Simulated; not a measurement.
**SiC (P6_3mc): Ni_Si, q = −1**

One charge state (−1) of a substitutional impurity in SiC (P6_3mc), run in a cell of 108 host atoms with 1 Si taken out and 1 Ni put in.

Calculated with an electronic-structure code; plane-wave PAW DFT, r2SCAN; relaxation and single points of a defect supercell at fixed charge in a uniform background.

## (1) Starting point

The cell holds 108 atoms: 53 Si, 54 C and 1 Ni. Cell: a = 9.236 Å, b = 9.236 Å, c = 15.108 Å, α = 90.0°, β = 90.0°, γ = 120.0°. It derives from SiC (space group P6_3mc). Nearest the centre at fractional (0.667, 0.667, 0.500): Ni101 at 0.00 Å, C71 at 1.89 Å, C107 at 1.89 Å, C59 at 1.89 Å, C104 at 1.89 Å, Si77 at 3.08 Å, Si53 at 3.08 Å, Si5 at 3.08 Å. The cell carries charge −1.

The host's dielectric constants go in as inputs: (7.09, 7.09, 7.35) for the electrons alone, (10.43, 10.43, 10.95) with the ions, computed on the host (DFPT, PBEsol, on the r2SCAN cell), and a cell off the functional's own equilibrium shifts the ionic part.

The cell's shortest repeat is 9.2 Å.

The total moment is held at 1 μB.

## (2) Geometry, r2SCAN

Each atom starts 0.05 Å or so off its site in a random direction: a symmetric start keeps its symmetry, and would miss off-centre moves and Jahn–Teller distortions. Forces are taken at one point at (¼, ¼, ¼). The cell holds 1 electron more than the neutral one, with a uniform background that keeps it neutral on the whole. The electron count is odd, so at least one spin is unpaired; this run locks the moment at 1 μB.

Input file qm1_M1.relax/input.yaml:

```yaml
crystal:
  lattice:
    - [9.23599493, 0.0, 0.0]
    - [-4.61799746, 7.99860624, 0.0]
    - [0.0, 0.0, 15.1078644]
  atoms:
    - { symbol: Si, position: [0.11111111, 0.22222222, 0.8329854] }
    - { symbol: Si, position: [0.22222222, 0.11111111, 0.3329854] }
[... 2 atom lines left out ...]
    - { symbol: Si, position: [0.0, 0.0, 0.49972248] }
[... 2 atom lines left out ...]
    - { symbol: C, position: [0.0, 0.0, 0.37436694] }
[... 2 atom lines left out ...]
    - { symbol: C, position: [0.22222222, 0.11111111, 0.54152848] }
[... 2 atom lines left out ...]
    - { symbol: Si, position: [0.22222222, 0.44444444, 0.3329854] }
    - { symbol: Si, position: [0.22222222, 0.44444444, 0.66650102] }
[... 7 atom lines left out ...]
    - { symbol: C, position: [0.22222222, 0.44444444, 0.54152848] }
[... 5 atom lines left out ...]
    - { symbol: Si, position: [0.0, 0.66666667, 0.49972248] }
[... 2 atom lines left out ...]
    - { symbol: C, position: [0.0, 0.66666667, 0.37436694] }
    - { symbol: C, position: [0.11111111, 0.88888889, 0.70799668] }
[... 1 atom line left out ...]
    - { symbol: C, position: [0.22222222, 0.77777778, 0.54152848] }
[... 5 atom lines left out ...]
    - { symbol: Si, position: [0.33333333, 0.0, 0.49972248] }
[... 3 atom lines left out ...]
    - { symbol: C, position: [0.44444444, 0.22222222, 0.70799668] }
[... 1 atom line left out ...]
    - { symbol: C, position: [0.55555556, 0.11111111, 0.54152848] }
[... 2 atom lines left out ...]
    - { symbol: Si, position: [0.55555556, 0.44444444, 0.3329854] }
    - { symbol: Si, position: [0.55555556, 0.44444444, 0.66650102] }
[... 1 atom line left out ...]
    - { symbol: Si, position: [0.33333333, 0.33333333, 0.49972248] }
[... 2 atom lines left out ...]
    - { symbol: C, position: [0.33333333, 0.33333333, 0.37436694] }
    - { symbol: C, position: [0.44444444, 0.55555556, 0.70799668] }
    - { symbol: C, position: [0.55555556, 0.44444444, 0.20799668] }
    - { symbol: C, position: [0.55555556, 0.44444444, 0.54152848] }
[... 2 atom lines left out ...]
    - { symbol: Si, position: [0.55555556, 0.77777778, 0.3329854] }
    - { symbol: Si, position: [0.55555556, 0.77777778, 0.66650102] }
[... 1 atom line left out ...]
    - { symbol: Si, position: [0.33333333, 0.66666667, 0.49972248] }
[... 2 atom lines left out ...]
    - { symbol: C, position: [0.33333333, 0.66666667, 0.37436694] }
    - { symbol: C, position: [0.44444444, 0.88888889, 0.70799668] }
    - { symbol: C, position: [0.55555556, 0.77777778, 0.20799668] }
    - { symbol: C, position: [0.55555556, 0.77777778, 0.54152848] }
[... 2 atom lines left out ...]
    - { symbol: Si, position: [0.88888889, 0.11111111, 0.3329854] }
    - { symbol: Si, position: [0.88888889, 0.11111111, 0.66650102] }
[... 1 atom line left out ...]
    - { symbol: Si, position: [0.66666667, 0.0, 0.49972248] }
[... 2 atom lines left out ...]
    - { symbol: C, position: [0.66666667, 0.0, 0.37436694] }
[... 2 atom lines left out ...]
    - { symbol: C, position: [0.88888889, 0.11111111, 0.54152848] }
[... 2 atom lines left out ...]
    - { symbol: Si, position: [0.88888889, 0.44444444, 0.3329854] }
    - { symbol: Si, position: [0.88888889, 0.44444444, 0.66650102] }
[... 1 atom line left out ...]
    - { symbol: Si, position: [0.66666667, 0.33333333, 0.49972248] }
[... 2 atom lines left out ...]
    - { symbol: C, position: [0.66666667, 0.33333333, 0.37436694] }
    - { symbol: C, position: [0.77777778, 0.55555556, 0.70799668] }
[... 1 atom line left out ...]
    - { symbol: C, position: [0.88888889, 0.44444444, 0.54152848] }
[... 2 atom lines left out ...]
    - { symbol: Si, position: [0.88888889, 0.77777778, 0.3329854] }
    - { symbol: Si, position: [0.88888889, 0.77777778, 0.66650102] }
[... 1 atom line left out ...]
    - { symbol: Ni, position: [0.66666667, 0.66666667, 0.49972248] }
[... 2 atom lines left out ...]
    - { symbol: C, position: [0.66666667, 0.66666667, 0.37436694] }
    - { symbol: C, position: [0.77777778, 0.88888889, 0.70799668] }
    - { symbol: C, position: [0.88888889, 0.77777778, 0.20799668] }
    - { symbol: C, position: [0.88888889, 0.77777778, 0.54152848] }
    - { symbol: C, position: [0.77777778, 0.88888889, 0.04152848] }
  host:
    repeats: [3, 3, 1]
    atoms:
      - { symbol: Si, position: [0.33333333, 0.66666667, 0.8329854] }
      - { symbol: Si, position: [0.66666667, 0.33333333, 0.3329854] }
      # ... 10 more atoms of the perfect host
total_charge: -1
basis:
  ecutwfc: 500
  xc_grid: 2
hamiltonian:
  xc: r2scan
  pseudopotentials: { kind: paw, paw: { folder: soft_1 } }
kpoints:
  mp_grid: { grid: [1, 1, 1], shift: [0.25, 0.25, 0.25] }
magnetization:
  spin_polarized: true
  initial_magnetization: 1
  spin_locking: { lock_magnetization: hard }
scf:
  occupations: { method: fixed }
  max_iter: 100
output:
  forces: true
  charged_corrections:
    epsilon: [7.09, 7.09, 7.35]
    static_epsilon: [10.43, 10.43, 10.95]
    defect_position: [0.666667, 0.666667, 0.499722]
relax:
  f_tol: 0.02
  max_steps: 80
  random_displacement: { amplitude: 0.05, seed: 194 }
checkpoint:
  write: "../qm1_M1.relax.run"
  compress: false
  write_wavefunctions: true
  write_every: 100000
```

On the command line:

```
> dft run input.yaml --threads 4 --pin off --max-ram 15073MiB --backend cpu --events-out ev --progress --plain --runs-dir out
```

Numbers of over 12 decimals in the logs are rounded to 6 here.

The program printed:

```text
[... repeated set-up lines and file paths are left out, and long positions are rounded to six places ...]
Warning: This run holds its total moment fixed (magnetization.spin_locking.lock_magnetization: hard) and mixes its density by anderson or broyden (scf.mixing.algorithm, typed or taken by auto). [...]
Engine: dft, x86_64-unknown-linux-gnu
Pseudopotentials: kind: paw
Pseudopotential: Si, paw, valence charge 4, recommended cutoff 500 eV (meta_gga), soft_1/Si.paw
Pseudopotential: C, paw, valence charge 4, recommended cutoff 500 eV (meta_gga), soft_1/C.paw
Pseudopotential: Ni, paw, valence charge 18, recommended cutoff 500 eV (meta_gga), soft_1/Ni.paw
Functional definition: r2SCAN
  parameter k0 = 0.174
  parameter k1 = 0.065
  parameter a1 = 4.9479
  exchange = r2scan_x(k0 = k0, k1 = k1, a1 = a1)
  correlation = r2scan_c
Crystal: 108 atoms, lattice volume = 1116.095 Å³
Basis set: ecut = 500 eV, 28399 PW (Γ), exchange–correlation on 144×144×240 points (8 copies of the dense FFT grid, shifted against one another)
Bands: 332, of which v1, the nominal top of the filled ones, is band 224 counted from 1 (223 counted from 0)
Symmetry: 1 space group operations
k-points: 1
Non-local potential: Si, projectors of the file, l = 0: 2, l = 1: 2, l = 2: 1
Non-local potential: C, projectors of the file, l = 0: 2, l = 1: 2, l = 2: 1
Non-local potential: Ni, projectors of the file, l = 0: 3, l = 1: 2, l = 2: 3, l = 3: 1
PAW form: soft (Blöchl's): semilocal exchange-correlation on the pseudo side does not see the compensation charge
PAW frozen core: Si, regenerated for the run's functional (the file was generated under x = pbe(κ = 0.804, μ = 0.219515), c = pbe(β = 0.066725))
PAW frozen core: C, regenerated for the run's functional (the file was generated under x = pbe(κ = 0.804, μ = 0.219515), c = pbe(β = 0.066725))
PAW frozen core: Ni, regenerated for the run's functional (the file was generated under x = pbe(κ = 0.804, μ = 0.219515), c = pbe(β = 0.066725))
PAW one-centre angular grid: Si, 302 points (default); XC on 160 Gauss nodes
PAW one-centre angular grid: C, 302 points (default); XC on 219 of its mesh's 2255 points in the sphere
PAW one-centre angular grid: Ni, 590 points (default); XC on 160 Gauss nodes
Initial density: superposition of atomic densities (chi_scale 0.1, normalization cell)
Starting moments: Σ|m| = 1 μB on 108 of 108 sites
Initial wavefunctions: pseudopotential atomic-orbital guess
Functional: x = r2scan, c = r2scan; τ floored in thin density (d = 2e-4 eV/Å³)
SCF iter   1: F=—  HF=-53393.599814 eV  |F-HF|=—  |Δ(HF+E_count)|=         —  Δρ=7.28e-2 (↑7.15e-2 ↓7.28e-2)  dr2=2.83e2  dr2_τ=7.44e0  dr2_m=6.96e-1  M=1.000 μB ∫|m|=1.021 μB  β_m=1.20  ethr=3.10e-3  ⟨swp⟩=5.0  Hψ=2258  notcnv=0  defer=210
preconditioner: auto → Resta (q_TF=auto, 2.342 Å⁻¹)  ε∞=3.9  [insulator: Δε(μ)=0.067 eV  Ē_g=13.587 eV  n_scr=244 (ndim 8)  ℏωp=23.3 eV  f_vac=0.000  ε∞_Penn≈3.9]
spin=Collinear: Resta preconditioning applied to the charge; magnetization (m = ρ↑ − ρ↓) channel mixes plain (no charge-response kernel on spin).
SCF iter   2: F=—  HF=-53338.706110 eV  |F-HF|=—  |Δ(HF+E_count)|=    5.49e1  Δρ=4.26e-2 (↑4.18e-2 ↓4.26e-2)  dr2=9.38e1  dr2_τ=4.00e-1  dr2_m=1.18e-1  M=1.000 μB ∫|m|=1.183 μB  β_m=1.20  ethr=3.10e-3  ⟨swp⟩=3.0  Hψ=1140  notcnv=0  defer=212  κ⁻¹=1.0e0(r=1)
SCF iter   3: F=—  HF=-53323.129856 eV  |F-HF|=—  |Δ(HF+E_count)|=    1.56e1  Δρ=3.21e-2 (↑2.41e-2 ↓3.21e-2)  dr2=2.70e1  dr2_τ=5.95e-2  dr2_m=3.77e-1  M=1.000 μB ∫|m|=1.708 μB  β_m=1.20  ethr=3.10e-3  ⟨swp⟩=4.5  Hψ=1153  notcnv=0  defer=210  κ⁻¹=3.5e-1(r=2)
SCF iter   4: F=—  HF=-53322.600474 eV  |F-HF|=—  |Δ(HF+E_count)|=   5.29e-1  Δρ=1.55e-2 (↑1.54e-2 ↓1.55e-2)  dr2=7.21e0  dr2_τ=2.87e-2  dr2_m=1.87e-2  M=1.000 μB ∫|m|=1.940 μB  β_m=1.20  ethr=3.10e-3  ⟨swp⟩=3.0  Hψ=1142  notcnv=0  defer=205  κ⁻¹=4.6e-2(r=3)
SCF iter   5: F=—  HF=-53322.956189 eV  |F-HF|=—  |Δ(HF+E_count)|=   3.56e-1  Δρ=8.94e-3 (↑8.94e-3 ↓8.94e-3)  dr2=2.04e0  dr2_τ=1.17e-2  dr2_m=2.32e-3  M=1.000 μB ∫|m|=2.074 μB  β_m=1.20  ethr=1.61e-3  ⟨swp⟩=2.5  Hψ=693  notcnv=0  defer=212  κ⁻¹=4.1e-3(r=4)
SCF iter   6: F=—  HF=-53323.393855 eV  |F-HF|=—  |Δ(HF+E_count)|=   4.38e-1  Δρ=3.01e-3 (↑2.58e-3 ↓3.01e-3)  dr2=2.43e-1  dr2_τ=2.27e-3  dr2_m=5.25e-3  M=1.000 μB ∫|m|=2.125 μB  β_m=1.20  ethr=4.57e-4  ⟨swp⟩=4.0  Hψ=914  notcnv=0  defer=213  κ⁻¹=6.8e-4(r=5)
SCF iter   7: F=—  HF=-53323.437454 eV  |F-HF|=—  |Δ(HF+E_count)|=   4.36e-2  Δρ=8.17e-4 (↑8.17e-4 ↓7.68e-4)  dr2=1.67e-2  dr2_τ=1.54e-4  dr2_m=1.75e-4  M=1.000 μB ∫|m|=2.090 μB  β_m=1.20  ethr=5.43e-5  ⟨swp⟩=3.0  Hψ=1023  notcnv=0  defer=213  κ⁻¹=1.6e-4(r=6)
SCF iter   8: F=—  HF=-53323.443187 eV  |F-HF|=—  |Δ(HF+E_count)|=   5.73e-3  Δρ=5.57e-4 (↑5.30e-4 ↓5.57e-4)  dr2=6.88e-3  dr2_τ=5.30e-5  dr2_m=1.72e-4  M=1.000 μB ∫|m|=2.083 μB  β_m=1.20  ethr=3.73e-6  ⟨swp⟩=2.0  Hψ=1021  notcnv=0  defer=213  κ⁻¹=1.6e-5(r=7)
SCF iter   9: F=—  HF=-53323.447344 eV  |F-HF|=—  |Δ(HF+E_count)|=   4.16e-3  Δρ=2.58e-4 (↑2.09e-4 ↓2.58e-4)  dr2=1.46e-3  dr2_τ=9.95e-6  dr2_m=8.26e-5  M=1.000 μB ∫|m|=2.084 μB  β_m=1.20  ethr=1.54e-6  ⟨swp⟩=2.0  Hψ=911  notcnv=0  defer=213  κ⁻¹=3.9e-6(r=8)
SCF iter  10: F=—  HF=-53323.449097 eV  |F-HF|=—  |Δ(HF+E_count)|=   1.75e-3  Δρ=1.06e-4 (↑1.05e-4 ↓1.06e-4)  dr2=1.61e-4  dr2_τ=2.68e-6  dr2_m=6.90e-5  M=1.000 μB ∫|m|=2.087 μB  β_m=1.20  ethr=3.27e-7  ⟨swp⟩=2.5  Hψ=911  notcnv=0  defer=213  κ⁻¹=1.5e-6(r=8)
SCF iter  11: F=—  HF=-53323.450188 eV  |F-HF|=—  |Δ(HF+E_count)|=   1.09e-3  Δρ=1.12e-4 (↑1.12e-4 ↓8.74e-5)  dr2=1.43e-4  dr2_τ=1.82e-6  dr2_m=6.30e-5  M=1.000 μB ∫|m|=2.089 μB  β_m=1.20  ethr=3.60e-8  ⟨swp⟩=3.0  Hψ=1135  notcnv=0  defer=213  κ⁻¹=3.7e-7(r=8)
SCF iter  12: F=—  HF=-53323.451412 eV  |F-HF|=—  |Δ(HF+E_count)|=   1.22e-3  Δρ=1.00e-4 (↑1.00e-4 ↓7.25e-5)  dr2=4.46e-5  dr2_τ=1.52e-6  dr2_m=6.54e-5  M=1.000 μB ∫|m|=2.090 μB  β_m=1.20  ethr=3.20e-8  ⟨swp⟩=3.0  Hψ=1357  notcnv=0  defer=213  κ⁻¹=8.4e-7(r=8)
SCF iter  13: F=—  HF=-53323.453187 eV  |F-HF|=—  |Δ(HF+E_count)|=   1.78e-3  Δρ=9.96e-5 (↑9.96e-5 ↓7.43e-5)  dr2=3.39e-5  dr2_τ=1.58e-6  dr2_m=6.86e-5  M=1.000 μB ∫|m|=2.093 μB  β_m=1.20  ethr=9.98e-9  ⟨swp⟩=4.0  Hψ=1359  notcnv=0  defer=213  κ⁻¹=6.4e-7(r=8)
SCF iter  14: F=—  HF=-53323.452778 eV  |F-HF|=—  |Δ(HF+E_count)|=   4.08e-4  Δρ=9.98e-5 (↑9.98e-5 ↓7.30e-5)  dr2=3.56e-5  dr2_τ=1.57e-6  dr2_m=6.74e-5  M=1.000 μB ∫|m|=2.092 μB  β_m=1.20  ethr=7.58e-9  ⟨swp⟩=3.0  Hψ=909  notcnv=0  defer=213  κ⁻¹=7.7e-3(r=7)
[...]
SCF iter   2: F=—  HF=-53327.400518 eV  |F-HF|=—  |Δ(HF+E_count)|=   9.44e-5  Δρ=4.10e-5 (↑4.10e-5 ↓3.95e-5)  dr2=6.34e-5  dr2_τ=1.83e-7  dr2_m=1.18e-6  M=1.000 μB ∫|m|=2.124 μB  β_m=1.20  ethr=2.68e-8  ⟨swp⟩=2.0  Hψ=1127  notcnv=0  defer=205  κ⁻¹=1.0e0(r=1)
SCF iter   3: F=—  HF=-53327.400073 eV  |F-HF|=—  |Δ(HF+E_count)|=   4.45e-4  Δρ=2.71e-5 (↑2.69e-5 ↓2.71e-5)  dr2=2.96e-5  dr2_τ=7.96e-8  dr2_m=1.58e-7  M=1.000 μB ∫|m|=2.123 μB  β_m=1.20  ethr=1.42e-8  ⟨swp⟩=1.5  Hψ=461  notcnv=0  defer=204  κ⁻¹=7.8e-2(r=2)
SCF iter   4: F=—  HF=-53327.400068 eV  |F-HF|=—  |Δ(HF+E_count)|=   4.33e-6  Δρ=1.05e-5 (↑8.14e-6 ↓1.05e-5)  dr2=2.95e-6  dr2_τ=1.48e-8  dr2_m=1.22e-7  M=1.000 μB ∫|m|=2.124 μB  β_m=1.20  ethr=6.61e-9  ⟨swp⟩=2.0  Hψ=907  notcnv=0  defer=204  κ⁻¹=2.4e-2(r=3)
SCF iter   5: F=—  HF=-53327.400069 eV  |F-HF|=—  |Δ(HF+E_count)|=   1.84e-7  Δρ=5.82e-6 (↑5.53e-6 ↓5.82e-6)  dr2=1.23e-6  dr2_τ=4.37e-9  dr2_m=1.47e-8  M=1.000 μB ∫|m|=2.123 μB  β_m=1.20  ethr=6.59e-10  ⟨swp⟩=2.0  Hψ=907  notcnv=0  defer=204  κ⁻¹=7.5e-3(r=4)
SCF iter   6: F=—  HF=-53327.400069 eV  |F-HF|=—  |Δ(HF+E_count)|=   1.05e-7  Δρ=3.88e-6 (↑3.48e-6 ↓3.88e-6)  dr2=4.40e-7  dr2_τ=1.70e-9  dr2_m=7.68e-9  M=1.000 μB ∫|m|=2.123 μB  β_m=1.20  ethr=2.74e-10  ⟨swp⟩=2.0  Hψ=907  notcnv=0  defer=204  κ⁻¹=2.1e-3(r=5)
SCF iter   7: F=-53327.400069 eV  HF=-53327.400069 eV  |F-HF|=3.91e-8  |Δ(HF+E_count)|=   1.47e-7  Δρ=1.54e-6 (↑1.54e-6 ↓1.49e-6)  dr2=6.34e-8  dr2_τ=3.67e-10  dr2_m=1.89e-9  M=1.000 μB ∫|m|=2.123 μB  ethr=2.24e-11  ⟨swp⟩=2.0  Hψ=2026  notcnv=0
SCF 7 converged in 7 iterations: F = -53327.400069 eV  dr2 = 6.34e-8
relax step   7: F+E_penalty+E_count = -53327.40006897 eV  Δ(F+E_penalty+E_count) = -1.575e-4 eV  max|allowed force component| = 1.080e-2 eV/Å  Δτ_max = 0.0013 Å  (7 SCF iters, accepted)
NSCF: frozen V_eff on 1 k-points
the band table was solved once a step of the walk had ended and its energy, with any forces and stress, was formed, with the checks that follow a solve (3482 applications of the Hamiltonian). They found nothing against the state; [...]
iter 1 solved again at ethr=1.42e-11 eV; its pass at ethr=3.10e-3 eV (dr2=6.33e-8 eV) is discarded
SCF iter   1: F=—  HF=-53327.400069 eV  |F-HF|=—  |Δ(HF+E_count)|=         —  Δρ=1.54e-6 (↑1.54e-6 ↓1.49e-6)  dr2=6.33e-8  dr2_τ=3.67e-10  dr2_m=1.88e-9  M=1.000 μB ∫|m|=2.123 μB  β_m=1.20  ethr=1.42e-11  ⟨swp⟩=2.0  Hψ=1846  notcnv=0
SCF iter   2: F=-53327.400069 eV  HF=-53327.400069 eV  |F-HF|=3.58e-8  |Δ(HF+E_count)|=   2.01e-8  Δρ=1.15e-6 (↑1.15e-6 ↓1.15e-6)  dr2=3.52e-8  dr2_τ=2.03e-10  dr2_m=1.21e-9  M=1.000 μB ∫|m|=2.123 μB  ethr=1.42e-11  ⟨swp⟩=3.0  Hψ=1566  notcnv=0
SCF 8 converged in 2 iterations: F = -53327.400069 eV  dr2 = 3.52e-8
NSCF: frozen V_eff on 1 k-points
the band table was solved once a step of the walk had ended and its energy, with any forces and stress, was formed, with the checks that follow a solve (2159 applications of the Hamiltonian). They found nothing against the state; [...]
SCF converged after 2 iterations
Stability not checked: this state was not tested for a lower state beside it, because the mixer in use, unlike msr1, does not test its closes by its own steps (another_mixer; see scf.mixing.algorithm and scf.lower_state_search)
Magnetization: 1.0000 μB (224.0000 up, 223.0000 down)
Absolute magnetization: 2.2548 μB (∫|ρ↑−ρ↓|, with the PAW one-centre terms)
Spin contamination: 0.9102 ħ² per cell (⟨S²⟩ above its minimum at these occupations)
Per-site moments (μB) at R_I (Å): [(-4.801174779748116e-6, 0.776275), (-0.00012993, 0.775572), (-4.6709049346136535e-5, 0.775784), [... 105 left out ...]
Free energy (F): -53327.400069 eV
Harris-Foulkes:  -53327.400069 eV  (|F-HF|=3.58e-8)
Internal energy: -53327.400069 eV  (E = F + TS)
E sigma→0 (E₀):  -53327.400069 eV
Fermi energy:    10.218559 (↑ 10.218559, ↓ 10.215777) eV
--- Per-component energies (eV) ---
  E_band       = 920.806477
  E_kinetic    = 7517.893150
  E_local      = -10764.154246  (includes V_loc(G=0)·N_el)
  E_nonlocal   = 2249.157538
  E_hartree    = 4612.184430
  E_xc         = -5543.120856
  E_vxc        = -6484.227984  (∫ρ·V_xc dr)
  E_paw        = -34623.371498  (= ΣΔE_a)
  E_vpaw       = -1127.541919  (= ΣTr[D̂ρ^β])
  E_aug_tail   = 0.001283  (compensation charges beyond the density's cutoff)
  E_vtau       = 305.306700  (kinetic-family band-sum trace: ∫τ·v_τ [+ j·A + Jᵃ·Aᵃ] dr)
  E_ewald      = -16770.301057
  E_core_change = -5.688811  (= ΣΔE_core)
  E_smearing   = -0.000000  (= −TS)
  E_closure    = -0.000000  (closes the sum)
  E_deformation_potential = -18.122083  (in the stress; not in F)
  Σ components = -53327.400069   (vs F -53327.400069, Δ=0.00e0)
--- Forces (eV/Å), atoms counted from 1 ---
  atom   1  Si     0.00140198    -0.00119414    -0.00160572
  atom   2  Si    -0.00088519    -0.00026008     0.00097454
  [... 2 atoms left out ...]
  atom   5  Si     0.00010814    -0.00002585    -0.00230414
  [... 47 atoms left out ...]
  atom  53  Si     0.00223209    -0.00007925    -0.00129552
  [... 5 atoms left out ...]
  atom  59  C     -0.00152586     0.00000118    -0.00154097
  [... 5 atoms left out ...]
  atom  65  Si    -0.00137622     0.00174801     0.00013311
  [... 5 atoms left out ...]
  atom  71  C      0.00254493    -0.00262009    -0.00296305
  [... 5 atoms left out ...]
  atom  77  Si    -0.00022334     0.00230181    -0.00062866
  [... 11 atoms left out ...]
  atom  89  Si     0.00115844     0.00186568    -0.00082305
  [... 11 atoms left out ...]
  atom 101  Ni     0.00039626    -0.00171162     0.01002876
  [... 2 atoms left out ...]
  atom 104  C     -0.00186096     0.00109568    -0.00855983
  [... 2 atoms left out ...]
  atom 107  C      0.00109882     0.00172689    -0.00219227
  [... 1 atom left out ...]
  max |Σ_I F_I| component: 8.68e-2 eV/Å
--- Charged-cell corrections in eV (Makov–Payne, q = -1.000 e, ε = [10.430, 10.430, 10.950]) ---
  F (periodic)     = -53327.400069  (uncorrected; the corrections below are reported, never added to it)
  E_corr1          = +0.166523  (monopole, q²α_M/2ε̄L, of the cell on which ε is isotropic)
  F Makov-Payne    = -53327.233546  (F + E_corr1; no measured alignment; for a localised charge, not one spread in a band: unchecked)
  no potential alignment in this run, which stands beside a crystal: run the host's input off dft write-host-input, and read the two finished runs by dft place-levels (neither reads a slab, a wire or a sheet, whose cell leaves a vacuum)
--- Band table (eV) ---
  k-point 0 ↑: bands = ["-97.4889", "-56.5911", "-56.5111", "-56.0036", [... 324 left out ...] "18.1445", "18.1721", "18.2061", "18.2481"]
  k-point 0 ↓: bands = ["-96.4859", "-55.7911", "-55.3575", "-55.0523", [... 324 left out ...] "18.1483", "18.1768", "18.2120", "18.2505"]
--- Relaxed structure (7 steps of the walk, 7 accepted, 0 SCFs on fresh bases) ---
  F+E_penalty+E_count = -53327.40006897 eV   max|allowed force component| = 1.080e-2 eV/Å
  atoms:
    - { symbol: Si, position: [0.111217, 0.221771, 0.832495] }
    - { symbol: Si, position: [0.221449, 0.111492, 0.333136] }
    [... 2 atoms left out ...]
    - { symbol: Si, position: [-0.000917, -0.001167, 0.499994] }
    [... 47 atoms left out ...]
    - { symbol: Si, position: [0.332804, 0.333348, 0.499877] }
    [... 5 atoms left out ...]
    - { symbol: C, position: [0.547287, 0.433930, 0.543088] }
    [... 5 atoms left out ...]
    - { symbol: Si, position: [0.333837, 0.667053, 0.499987] }
    [... 5 atoms left out ...]
    - { symbol: C, position: [0.550447, 0.781320, 0.543842] }
    [... 5 atoms left out ...]
    - { symbol: Si, position: [0.665974, -0.001541, 0.499984] }
    [... 11 atoms left out ...]
    - { symbol: Si, position: [0.665184, 0.334958, 0.499539] }
    [... 11 atoms left out ...]
    - { symbol: Ni, position: [0.665582, 0.665603, 0.500433] }
    [... 2 atoms left out ...]
    - { symbol: C, position: [0.666724, 0.666841, 0.369454] }
    [... 2 atoms left out ...]
    - { symbol: C, position: [0.898057, 0.784785, 0.542715] }
    [... 1 atom left out ...]
```

Elapsed: 7.7 min, on 4 threads of Intel Xeon 6975P-C (Granite Rapids), shared host; peak memory 5.5 GiB.

[end of part 1 of 2]

[Logs are printed without paths, hosts, clocks, repeated set-up lines and the standing remarks that a program may print on its own settings, such as how far it seeks lower states.]

[Hosts, paths, dates, database ids (printed as entryN), source tags and the programs' standing remarks are cut or masked in the printed files.]

[A defect's name tells the site on which it was built; relaxed atoms can leave that site.]

[For some hosts the program warned that the k-mesh of the response run may be too coarse for force constants and the static dielectric constant; such warnings are not shown here.]
